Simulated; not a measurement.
# VS2: parallel and opposed starts

Wanted: the moments of VS2 and the energy of each order that was tried.

Calculated with an electronic-structure code; PBEsol with U = 3.2 eV on V d; plane-wave spin-polarised DFT, collinear, PAW, self-consistent single point; PAW set soft_1.

### Step 1. Set-up

It takes space group R-3m (No. 166, trigonal). The conventional cell has a = 3.269 Å, b = 3.269 Å, c = 18.424 Å, α = 90.00°, β = 90.00°, γ = 120.00°. Nearest to V lie 6 S at 2.36 Å. S has 3 V at 2.36 Å nearest. Farther neighbours and most contacts between anions are not listed.

### Step 2. Run 1 (ferro +)

The first start has every moment pointing the same way.

Contents of input.yaml:

```yaml
crystal:
  lattice:
    - [1.6342749416, 0.9435490774, 6.1413421183]
    - [-1.6342749416, 0.9435490774, 6.1413421183]
    - [0.0, -1.8870981549, 6.1413421183]
  atoms:
    - { symbol: V, position: [0.0, 0.0, 0.0], spin: 2.0 }
    - { symbol: S, position: [0.74390663, 0.74390663, 0.74390663] }
    - { symbol: S, position: [0.25609337, 0.25609337, 0.25609337] }
magnetization:
  spin_polarized: true
kpoints:
  mp_grid: { grid: [10, 10, 10] }
hamiltonian:
  xc: pbesol
  hubbard:
    sites: [{ species: V, l: d, u_eff: 3.2 }]
    projectors: ortho-atomic
  pseudopotentials: { kind: paw, paw: { folder: soft_1 }, xc_functional: pbe }
scf:
  occupations: { method: fermi_dirac, width: 0.05 }
checkpoint:
  write: ground.run
  compress: false
  write_wavefunctions: false
  write_every: 100000
```

Run with:

```sh
$ dft run input.yaml --threads 4 --pin off --max-ram 8192MiB --backend cpu --events-out ev --progress --plain --runs-dir out
```

The runs that follow: order 2, typed as antiferro q=(0,1/2,1/2) +−; start 3: antiferro q=(0,0,1/2) +−; order 4, typed as antiferro q=(1/2,1/2,1/2) +−; the states side by side; check by the couplings. Settings of the main run: cutoff 420 eV, 10×10×10 k-mesh, Fermi-Dirac occupations, smearing width 0.05 eV, start orbitals atoms, PAW set soft 1.

**Question.** What will these runs give for the largest site moment in that state and net moment a cell in that state?

The site moments add up to 0.88 μB, near the cell's 1.03 μB; the rest lies between the atoms. Symmetry leaves 2 kinds of site among the 3 atoms, and equivalent atoms carry values of equal size. Of the runs that finished, the ferromagnetic state from the start «ferro +» lies lowest, with moments up to 1.19 μB, 3.1 meV a magnetic atom below the next, an antiferromagnetic state.

| Item | Value |
| --- | --- |
| lowest state found | ferromagnetic (started as ferro +) |
| largest site moment in that state | 1.19 μB |
| net moment a cell in that state | 1.03 μB |
| next state | antiferromagnetic, 3.14 meV a magnetic atom higher |

The couplings rank the orders as the self-consistent runs do; the largest miss is 13.9 meV, on an order at 46.2 meV.

Wall times in the study that this comes from, which may hold more runs than are used here (PBEsol+U, spin-polarised, VS2, cutoff 420 eV), all on 4 threads of Intel Xeon Platinum 8375C at 2.90GHz (Ice Lake), shared host:

| run | atoms | k-mesh | wall time |
| --- | --- | --- | --- |
| SCF | 3 | 10×10×10 | 34 s |
| SCF | 6 | 10×5×10 | 14 s |
| SCF | 6 | 10×10×5 | 11 s |
| SCF | 6 | 5×10×10 | 4 s |
| SCF, exchange couplings and bands, from a saved state | 3 | 10×10×10 | 2 min |

Each time is that of one step. Some steps read the files of earlier runs, which need not all be listed here.

[Logs and program files are shortened in this print: banners, set-up blocks, solver, clock and traceback lines can be left out without a mark of their own.]

[Logs are printed without paths, hosts, clocks, repeated set-up lines and the standing remarks that a program may print on its own settings, such as how far it seeks lower states.]

[Hosts, paths, dates, database ids (printed as entryN), source tags and the programs' standing remarks are cut or masked in the printed files.]

[Where a cell is said to come from a database of computed structures, the database is the Materials Project.]
